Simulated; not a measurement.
**Formation energy and levels of the self-interstitial Li_i (6-fold void) in BaLiF3 (Pm-3m)**

Charge states of Li_i (6-fold void) in BaLiF3 (Pm-3m), set against the band edges. Model: a cell of 80 host atoms with 1 Li put in.

Calculated with an electronic-structure code; place-levels on PBEsol runs: charge-transition levels and formation energies with image-charge correction and potential alignment at the atomic sites.

### Step 1. Set-up

The cell holds 81 atoms: 16 Ba, 17 Li and 48 F. Its edges and angles: a = 11.197 Å, b = 11.197 Å, c = 11.197 Å, α = 60.0°, β = 60.0°, γ = 60.0°. It derives from BaLiF3 (space group Pm-3m). Nearest the centre at fractional (0.625, 0.375, 0.625): Li81 at 0.00 Å, F55 at 1.98 Å, F76 at 1.98 Å, F58 at 1.98 Å, Ba71 at 1.98 Å, F77 at 1.98 Å, Ba52 at 1.98 Å, Li14 at 2.80 Å.

As a file:

```xyz
81
Lattice="0.0000 7.9172 7.9172 7.9172 0.0000 7.9172 7.9172 7.9172 0.0000" Properties=species:S:1:pos:R:3 pbc="T T T"
Ba    0.0000    0.0000    0.0000
Ba    3.9586    3.9586    3.9586
Li    1.9793    1.9793    1.9793
Li    5.9379    5.9379    5.9379
F     3.9586    1.9793    1.9793
F     0.0000    1.9793    1.9793
F     1.9793    1.9793    0.0000
F     1.9793    1.9793    3.9586
F     1.9793    0.0000    1.9793
F     1.9793    3.9586    1.9793
Ba    3.9586    3.9586    0.0000
Ba    7.9172    7.9172    3.9586
Li    5.9379    5.9379    1.9793
Li    9.8965    9.8965    5.9379
F     7.9172    5.9379    1.9793
F     3.9586    5.9379    1.9793
F     5.9379    5.9379    0.0000
F     5.9379    5.9379    3.9586
F     5.9379    3.9586    1.9793
F     5.9379    7.9172    1.9793
Ba    3.9586    0.0000    3.9586
Ba    7.9172    3.9586    7.9172
Li    5.9379    1.9793    5.9379
Li    9.8965    5.9379    9.8965
F     7.9172    1.9793    5.9379
F     3.9586    1.9793    5.9379
F     5.9379    1.9793    3.9586
F     5.9379    1.9793    7.9172
F     5.9379    0.0000    5.9379
F     5.9379    3.9586    5.9379
Ba    7.9172    3.9586    3.9586
Ba   11.8758    7.9172    7.9172
Li    9.8965    5.9379    5.9379
Li   13.8551    9.8965    9.8965
F    11.8758    5.9379    5.9379
F     7.9172    5.9379    5.9379
F     9.8965    5.9379    3.9586
F     9.8965    5.9379    7.9172
F     9.8965    3.9586    5.9379
F     9.8965    7.9172    5.9379
Ba    0.0000    3.9586    3.9586
Ba    3.9586    7.9172    7.9172
Li    1.9793    5.9379    5.9379
Li    5.9379    9.8965    9.8965
F     3.9586    5.9379    5.9379
F     0.0000    5.9379    5.9379
F     1.9793    5.9379    3.9586
F     1.9793    5.9379    7.9172
F     1.9793    3.9586    5.9379
F     1.9793    7.9172    5.9379
Ba    3.9586    7.9172    3.9586
Ba    7.9172   11.8758    7.9172
Li    5.9379    9.8965    5.9379
Li    9.8965   13.8551    9.8965
F     7.9172    9.8965    5.9379
F     3.9586    9.8965    5.9379
F     5.9379    9.8965    3.9586
F     5.9379    9.8965    7.9172
F     5.9379    7.9172    5.9379
F     5.9379   11.8758    5.9379
Ba    3.9586    3.9586    7.9172
Ba    7.9172    7.9172   11.8758
Li    5.9379    5.9379    9.8965
Li    9.8965    9.8965   13.8551
F     7.9172    5.9379    9.8965
F     3.9586    5.9379    9.8965
F     5.9379    5.9379    7.9172
F     5.9379    5.9379   11.8758
F     5.9379    3.9586    9.8965
F     5.9379    7.9172    9.8965
Ba    7.9172    7.9172    7.9172
Ba   11.8758   11.8758   11.8758
Li    9.8965    9.8965    9.8965
Li   13.8551   13.8551   13.8551
F    11.8758    9.8965    9.8965
F     7.9172    9.8965    9.8965
F     9.8965    9.8965    7.9172
F     9.8965    9.8965   11.8758
F     9.8965    7.9172    9.8965
F     9.8965   11.8758    9.8965
Li    7.9172    9.8965    7.9172
```

Known beforehand: the electronic dielectric constant, 2.69, and the static one, 15.66, from a response run on this crystal (DFPT, PBEsol) at that run's own cell.

The cell's shortest repeat is 11.2 Å.

### Step 2. Charge states

Levels follow from differences of total energies between charge states, each relaxed by itself.

Each atom starts 0.05 Å or so off its site in a random direction: a symmetric start keeps its symmetry, and would miss off-centre moves and Jahn–Teller distortions. Forces are taken at one point at (¼, ¼, ¼). The cell holds 1 electron more than the neutral one, with a uniform background that keeps it neutral on the whole.

The sampling was tested on the host first: at the k-points planned (1x1x1 shifted 0.25 0.25 0.25) its energy lies 0.005 eV an atom from the dense-mesh value, under the bound of 0.02 eV set for this test; that bounds the host's error, not the defect's.

One state's input; the others differ in charge, spin, start and seed, and in occupations where the table says so.

The input, qm1.relax/input.yaml:

```yaml
crystal:
  lattice:
    - [0.0, 3.95861044, 3.95861044]
    - [3.95861044, 0.0, 3.95861044]
    - [3.95861044, 3.95861044, 0.0]
  atoms:
    - { symbol: Ba, position: [0.0, 0.0, 0.0] }
    - { symbol: Ba, position: [0.5, 0.5, 0.5] }
    - { symbol: Li, position: [0.25, 0.25, 0.25] }
    - { symbol: Li, position: [0.75, 0.75, 0.75] }
    - { symbol: F, position: [0.0, 0.5, 0.5] }
    - { symbol: F, position: [0.5, 0.0, 0.0] }
    - { symbol: F, position: [0.0, 0.0, 0.5] }
    - { symbol: F, position: [0.5, 0.5, 0.0] }
    - { symbol: F, position: [0.0, 0.5, 0.0] }
    - { symbol: F, position: [0.5, 0.0, 0.5] }
  supercell: [2, 2, 2]
  defects: [{ interstitial: { symbol: Li, position: [0.625, 0.375, 0.625] } }]
total_charge: -1
basis:
  ecutwfc: 420
  xc_grid: 2
hamiltonian:
  xc: pbesol
kpoints:
  mp_grid: { grid: [1, 1, 1], shift: [0.25, 0.25, 0.25] }
scf:
  occupations: { method: fixed }
  max_iter: 100
output:
  forces: true
  charged_corrections: { epsilon: 2.69, static_epsilon: 15.66 }
relax:
  f_tol: 0.02
  max_steps: 80
  random_displacement: { amplitude: 0.05, seed: 6847 }
checkpoint:
  write: "../qm1.relax.run"
  compress: false
  write_wavefunctions: true
  write_every: 100000
```

Launch:

```sh
$ dft run input.yaml --threads 4 --pin off --max-ram 7536MiB --backend cpu --events-out ev --progress --plain --runs-dir out
```

Defect states can disperse in a cell of this size, so the energy is taken again at a 2×2×2 shifted mesh, on the relaxed structure.

The run of this state that the levels use, under PBEsol:

The input, qm1.point/input.yaml:

```yaml
crystal:
  checkpoint: "../qm1.relax.run"
  host: checkpoint
total_charge: -1
basis:
  ecutwfc: 420
  xc_grid: 2
hamiltonian:
  xc: pbesol
kpoints:
  mp_grid: { grid: [2, 2, 2], shift: [0.5, 0.5, 0.5] }
scf:
  occupations: { method: fermi_dirac, width: 0.01 }
  max_iter: 100
output:
  forces: true
  eigenvalues: true
  charged_corrections:
    epsilon: 2.69
    static_epsilon: 15.66
    defect_position: [0.625, 0.375, 0.625]
  eigenstates: { localisation: true }
  populations: true
  band_densities: [{ bands: [v1, v1] }, { bands: [c1, c1] }]
  write_density: true
  write_potential: true
  volumetric_format: npy
checkpoint:
  read: "../qm1.relax.run"
  write: "../qm1.point.run"
  compress: false
  write_wavefunctions: false
  write_every: 100000
```

Relaxations under PBEsol at one point at (¼, ¼, ¼); times on 4 threads of Intel Xeon 6975P-C (Granite Rapids), shared host:

| charge | moment (μB) | occupations | outcome | steps | largest displacement against the far atoms (Å) | time |
| --- | --- | --- | --- | --- | --- | --- |
| −1 | 0 | fixed | converged | 7 | 0.55 | 58 s |
| 0 | 1 | fixed | converged | 6 | 0.53 | 100 s |
| +1 | 0 | fixed | converged | 6 | 0.50 | 43 s |
| −1 | 2 | fixed | converged | 6 | 0.51 | 92 s |

Single points under PBEsol at a 2×2×2 shifted mesh; times on 4 threads of Intel Xeon 6975P-C (Granite Rapids), shared host:

| charge | moment (μB) | occupations | outcome | time |
| --- | --- | --- | --- | --- |
| −1 | 0 | fermi-dirac | converged | 54 s |
| 0 | 1 | fermi-dirac | converged | 2.1 min |
| +1 | 0 | fermi-dirac | converged | 51 s |
| −1 | 2 | fermi-dirac | converged | 2.5 min |

Distances (Å) from Li81 to the nearest atoms after relaxation with PBEsol:

```csv
charge,moment (μB),1.,2.,3.,4.,5.,6.
−1,0,F 1.87,F 1.87,F 1.87,F 1.87,Ba 2.53,Ba 2.53
−1,2,F 1.86,F 1.86,F 1.86,F 1.86,Ba 2.49,Ba 2.49
0,1,F 1.86,F 1.86,F 1.86,F 1.86,Ba 2.51,Ba 2.51
+1,0,F 1.86,F 1.86,F 1.86,F 1.86,Ba 2.47,Ba 2.47
```

### Step 3. Levels against the band edges, PBEsol

A charged cell interacts with its images and the background, and its potential has another zero than the host's. place-levels removes the first by a point-charge model, screened by the static dielectric constant since the ions have relaxed around the charge, and the second by comparing potentials at atoms far from the defect.

The host is a run of the defect-free crystal in the same cutoffs, grids and k-points, so that basis and sampling errors cancel in part in the differences. Its band edges come from a run of the primitive cell that searches the zone for them. Chemical potentials are energies per atom of Li (bcc), run with the same functional and cutoff.

The input, levels.point.yaml:

```yaml
host:
  run: host.point.run
  levels_from: { run: edges.point.run }
states: [qm1.point.run, q0_M1.point.run, qp1.point.run, qm1_M2.point.run]
geometry_from:
  qm1.point.run: qm1.relax.run
  q0_M1.point.run: q0_M1.relax.run
  qp1.point.run: qp1.relax.run
  qm1_M2.point.run: qm1_M2.relax.run
chemical_potentials:
  Li:
    energy: -202.99658
    dataset: "<sha256 of the dataset>"
epsilon: 2.69
static_epsilon: 15.66
vertical:
  - { from: qm1.point.run, to: qm1.point_neutral.run }
  - { from: qp1.point.run, to: qp1.point_neutral.run }
  - { from: qm1_M2.point.run, to: qm1_M2.point_neutral.run }
```

Launch:

```sh
$ dft place-levels levels.point.yaml -- --threads 4 --pin off --max-ram 7536MiB
```

Numbers of over 12 decimals in the logs are rounded to 6 here.

What it wrote:

```text
[... repeated set-up lines and file paths are left out, and long positions are rounded to six places ...]
(+1/0) 6.649 eV above the valence edge (+6.745 eV without the band-filling correction), in the conduction band; not on the lower envelope
(0/-1) 6.617 eV above the valence edge (+7.049 eV without the band-filling correction), 0.000 eV under the conduction edge; not on the lower envelope
(+1/-1) 6.633 eV above the valence edge (+6.897 eV without the band-filling correction), in the conduction band: charges between them are lowest nowhere
formation energy of charge +1: -3.395 eV with the Fermi level at the valence edge
formation energy of charge 0: +3.254 eV with the Fermi level at the valence edge
formation energy of charge -1: +9.870 eV with the Fermi level at the valence edge
vertical -1 to 0: no energy, since no alignment is typed
  the change from vertical[0].from (qm1.point.run) to vertical[0].to (qm1.point_neutral.run): by its potential at epsilon 2.69 it stands at 0.127 0.878 0.122, with an rms radius of about 6.6 Å (3.7 4.1 3.6 Å across the planes of the cell's vectors); [...]
vertical +1 to 0: no energy, since no alignment is typed
  the change from vertical[1].from (qp1.point.run) to vertical[1].to (qp1.point_neutral.run): by its potential at epsilon 2.69 it stands at 0.125 0.875 0.126, with an rms radius of about 5.9 Å (3.4 3.5 3.4 Å across the planes of the cell's vectors); [...]
vertical -1 to 0: no energy, since no alignment is typed
  the change from vertical[2].from (qm1_M2.point.run) to vertical[2].to (qm1_M2.point_neutral.run): by its potential at epsilon 2.69 it stands at 0.139 0.862 0.099, with an rms radius of about 7.2 Å (4.4 3.7 4.3 Å across the planes of the cell's vectors); [...]
  edges by pbesol of host.levels_from (edges.point.run), its mesh sampled to repeats of 27.71 Å (the valence edge +0.014 eV and the conduction edge -0.190 eV from those of the host's own run), gap 6.617 eV; the host is sampled to repeats of 22.39 Å
  the defect's cells are sampled to repeats of 22.39 Å, like sampling
  charge +1: -135830.1330 eV with its correction of +0.188 eV, at epsilon 15.66, aligned at sites: +0.0546 eV, mean over 30 atomic sites at or beyond 5.60 Å from the defect at [0.6250, 0.3750, 0.6250], with +0.000000 for the charge's moments and without [...]
  charge 0: +0.000 eV for its dipole among its images, +0.000 omitted
  states[1] (q0_M1.point.run): levels filled in part (TS 0.003 eV): its energy is of no whole electron's
  charge -1: -135806.2428 eV with its correction of +0.025 eV, at epsilon 15.66, aligned at sites: +0.1081 eV, mean over 30 atomic sites at or beyond 5.60 Å from the defect at [0.6250, 0.3750, 0.6250], with +0.008137 for the charge's moments and without [...]
  states[0] (qm1.point.run): levels filled in part (TS 0.003 eV): its energy is of no whole electron's
  charge -1: states[3] (qm1_M2.point.run) stands 0.210 eV higher, with a moment of 2.00 μB against 0.00
  of states[2] (qp1.point.run): it parts from the run at its places by a charge that spreads by about 3.5 Å along one vector (1.6 Å or more is wide), by its potential at epsilon 2.69, taken for that of held ions (one typed too small widens it), where the cell [...]
  of states[1] (q0_M1.point.run): a band-filling correction moves a carrier to the host's band edge, which changes its energy by -0.096 eV; [...]
  of states[0] (qm1.point.run): it parts from the run at its places by a charge that spreads by about 4.1 Å along one vector (1.6 Å or more is wide), by its potential at epsilon 2.69, taken for that of held ions (one typed too small widens it), where the cell [...]
  of states[3] (qm1_M2.point.run): it parts from the run at its places by a charge that spreads by about 4.4 Å along one vector (1.6 Å or more is wide), by its potential at epsilon 2.69, taken for that of held ions (one typed too small widens it), where the [...]
  vertical[0].from (qm1.point.run): levels filled in part (TS 0.003 eV): its energy is of no whole electron's
  of vertical[0].from (qm1.point.run): its displacements don't fall off away from the defect: farther atoms stand 0.078 Å off the host's places. [...]
  vertical[0].to (qm1.point_neutral.run): levels filled in part (TS 0.004 eV): its energy is of no whole electron's
  of vertical[0].to (qm1.point_neutral.run): its displacements don't fall off away from the defect: farther atoms stand 0.078 Å off the host's places. [...]
  of vertical[1].from (qp1.point.run): its displacements don't fall off away from the defect: farther atoms stand 0.057 Å off the host's places. [...]
  vertical[1].to (qp1.point_neutral.run): levels filled in part (TS 0.002 eV): its energy is of no whole electron's
  of vertical[1].to (qp1.point_neutral.run): its displacements don't fall off away from the defect: farther atoms stand 0.057 Å off the host's places. [...]
  of vertical[2].from (qm1_M2.point.run): its displacements don't fall off away from the defect: farther atoms stand 0.059 Å off the host's places. [...]
  vertical[2].to (qm1_M2.point_neutral.run): levels filled in part (TS 0.003 eV): its energy is of no whole electron's
  of vertical[2].to (qm1_M2.point_neutral.run): its displacements don't fall off away from the defect: farther atoms stand 0.059 Å off the host's places. [...]
```

The job ended after 0.41 s (4 threads of Intel Xeon 6975P-C (Granite Rapids), shared host).

Under PBEsol the gap is 6.62 eV, (+1/0) 6.65 (outside the gap) (with band filling), (0/−1) 6.62 (with band filling) eV.

[end of part 1 of 2]

[Logs are printed without paths, hosts, clocks, repeated set-up lines and the standing remarks that a program may print on its own settings, such as how far it seeks lower states.]

[Hosts, paths, dates, database ids (printed as entryN), source tags and the programs' standing remarks are cut or masked in the printed files.]

[Where a table of states has a column of steps, it counts the stored structures, which are thinned; the runs took as many ionic steps or more.]

[A defect's name tells the site on which it was built; relaxed atoms can leave that site.]

[For some hosts the program warned that the k-mesh of the response run may be too coarse for force constants and the static dielectric constant; such warnings are not shown here.]
